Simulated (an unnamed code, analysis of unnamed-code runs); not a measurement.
# Migration in SnO2 (P4_2/mnm): V_O hop (2.9 Å), charge +2, part 2 of 5

Aim: the barrier of one jump in SnO2 (P4_2/mnm) at charge +2: V_O hop (2.9 Å). The model is a cell of 72 host atoms with 1 O taken out; O is the atom that moves.

unnamed code; plane-wave PAW DFT, PBEsol; nudged elastic band between two relaxed defect structures at fixed charge in a uniform background; PAW set soft_1.

So far: Starting point; Relaxation of the start point, charge +2.

## Step 3: Relaxation of the end point, charge +2

Level of this step: plane-wave PAW DFT, PBEsol; relaxation of all atoms of a defect supercell at fixed charge in a uniform background; PAW set soft_1 (unnamed code).

The end point is relaxed in the same cell and settings, so that the two energies compare. Atoms more than 3.2 Å from the middle of the hop start where the first relaxation left them, the nearer ones on or close to their ideal places, with small random displacements.

Contents of qp2.end/input.yaml:

```yaml
crystal:
  lattice:
    - [9.53562392, 0.0, 0.0]
    - [0.0, 9.53562392, 0.0]
    - [0.0, 0.0, 9.63570775]
  atoms:
    - { symbol: Sn, position: [0.24890901, 0.25046596, 0.16635374] }
    - { symbol: Sn, position: [0.00570593, -0.00564731, 9.371e-05] }
[... 4 atom lines left out ...]
    - { symbol: Sn, position: [0.25, 0.25, 0.5] }
[... 1 atom line left out ...]
    - { symbol: O, position: [0.09686392, 0.40313608, 0.5] }
[... 2 atom lines left out ...]
    - { symbol: O, position: [0.402986, 0.597014, 0.5] }
[... 5 atom lines left out ...]
    - { symbol: O, position: [0.34686392, 0.34686392, 0.66666667] }
[... 3 atom lines left out ...]
    - { symbol: O, position: [0.40313608, 0.59686392, 0.16666667] }
[... 2 atom lines left out ...]
    - { symbol: Sn, position: [0.25, 0.75, 0.5] }
[... 2 atom lines left out ...]
    - { symbol: O, position: [0.15313608, 0.65313608, 0.33333333] }
[... 9 atom lines left out ...]
    - { symbol: O, position: [0.60194893, 0.39826947, 0.15659813] }
[... 5 atom lines left out ...]
    - { symbol: O, position: [0.59686392, 0.40313608, 0.5] }
[... 16 atom lines left out ...]
    - { symbol: Sn, position: [0.5, 0.5, 0.33333333] }
[... 2 atom lines left out ...]
    - { symbol: O, position: [0.64597414, 0.65329188, 0.33607297] }
[... 2 atom lines left out ...]
    - { symbol: Sn, position: [0.5, 0.5, 0.66666667] }
[... 3 atom lines left out ...]
    - { symbol: O, position: [0.84553652, 0.84678942, 0.66707254] }
total_charge: 2
basis:
  ecutwfc: 420
  xc_grid: 2
hamiltonian:
  xc: pbesol
  pseudopotentials: { kind: paw, paw: { folder: soft_1 }, xc_functional: pbe }
kpoints:
  mp_grid: { grid: [1, 1, 1], shift: [0.25, 0.25, 0.25] }
scf:
  occupations: { method: fixed }
  max_iter: 150
output:
  forces: true
relax:
  f_tol: 0.02
  max_steps: 70
  random_displacement: { amplitude: 0.01, seed: 206 }
```

Command:

```console
dft run input.yaml --threads 4 --pin off --max-ram 8478MiB --backend cpu --events-out ev --progress --plain --runs-dir out
```

Numbers of over 12 decimals in the logs are rounded to 6 here.

Output:

```text
[...]
Crystal: 71 atoms, lattice volume = 876.157 Å³
Basis set: ecut = 420 eV, 17081 PW (Γ), exchange–correlation on 128×128×144 points (8 copies of the dense FFT grid, shifted against one another)
Bands: 379, of which v1, the nominal top of the filled ones, is band 308 counted from 1 (307 counted from 0)
Symmetry: 1 space group operations
k-points: 1
[...]
SCF iter   1: F=—  HF=-169184.536095 eV  |F-HF|=—  |Δ(HF+E_count)|=         —  Δρ=7.29e-2  dr2=3.58e1  ethr=3.10e-3  ⟨swp⟩=4.0  Hψ=1363  notcnv=0  defer=69
[...]
SCF iter  10: F=-169175.251553 eV  HF=-169175.251554 eV  |F-HF|=8.82e-7  |Δ(HF+E_count)|=   2.11e-6  Δρ=2.63e-5  dr2=5.39e-6  ethr=1.62e-9  ⟨swp⟩=3.0  Hψ=1199  notcnv=0
SCF 1 converged in 10 iterations: F = -169175.251553 eV  dr2 = 5.39e-6
[...]
F+E_penalty+E_count = -169177.46828777 eV   max|allowed force component| = 1.445e-2 eV/Å
  atoms:
    - { symbol: Sn, position: [0.236998, 0.236441, 0.152024] }
    - { symbol: Sn, position: [-0.003792, -0.004229, -0.002358] }
[...]
- { symbol: Sn, position: [0.237091, 0.236527, 0.514199] }
    [... 1 atom left out ...]
    - { symbol: O, position: [0.104545, 0.403210, 0.497151] }
[...]
- { symbol: O, position: [0.397707, 0.587844, 0.494082] }
[...]
- { symbol: O, position: [0.344923, 0.344208, 0.663860] }
[...]
- { symbol: O, position: [0.397337, 0.587437, 0.172472] }
[...]
- { symbol: Sn, position: [0.249632, 0.750426, 0.499351] }
[...]
- { symbol: O, position: [0.150691, 0.656022, 0.333166] }
    [... 15 atoms left out ...]
    - { symbol: O, position: [0.588413, 0.397288, 0.494062] }
    [... 16 atoms left out ...]
    - { symbol: Sn, position: [0.516967, 0.516495, 0.333264] }
    [... 5 atoms left out ...]
    - { symbol: Sn, position: [0.498477, 0.497942, 0.665452] }
    [... 4 atoms left out ...]
[key lines of the parts left out:]
SCF converged after 2 iterations
Free energy (F): -169177.468288 eV
Fermi energy:    8.864019 eV
```

Wall time 81 s (4 threads of Arm Neoverse V1, shared host); peak memory 1.8 GiB.

Relaxation path:

```csv
step,energy less that of the first step (eV),largest force component (eV/Å)
1,0.0000,2.7916
2,-1.9068,0.6868
3,-2.2031,0.1740
4,-2.2167,0.0144
5,-2.2167,0.0144
```

The atoms that moved most (Å, from the sites as typed, ahead of the random displacement):

```
atom      dx      dy      dz  length
Sn61   0.161   0.158   0.001   0.226
 Sn7  -0.124  -0.128   0.138   0.225
 Sn1  -0.115  -0.133  -0.137   0.222
 O38  -0.133  -0.011   0.154   0.203
 O64   0.151   0.081  -0.026   0.173
 O50  -0.074   0.032  -0.098   0.127
 O27   0.121  -0.023  -0.003   0.123
 O17  -0.045  -0.062   0.094   0.121
```

Neighbours of O12 at the end:

```
atom  distance (Å)
Sn61         2.039
Sn67         2.094
Sn25         2.098
 O44         2.571
 O18         2.886
 O28         2.894
 O34         2.914
 O29         2.939
 O70         2.972
 O35         2.997
```

Numbers from this step:

```yaml
free_energy: -169177.4683 eV
r_m_s_move_of_the_farther_half_of_the_atoms: 0.04328 Å
largest_move_from_the_ideal_geometry_of_this_structure_a_common_shift_of_the_far_atoms_taken_out: 0.2273 Å
```

The relaxation gained 2.217 eV and ended with a largest force component of 0.014 eV/Å. The end lies 0.009 eV below the start.

(Continued in part 3 of 5.)

[Logs are printed without paths, hosts, clocks, repeated set-up lines and the standing remarks that a program may print on its own settings, such as how far it seeks lower states.]

[Hosts, paths, dates, database ids (printed as entryN), source tags and the programs' standing remarks are cut or masked in the printed files.]
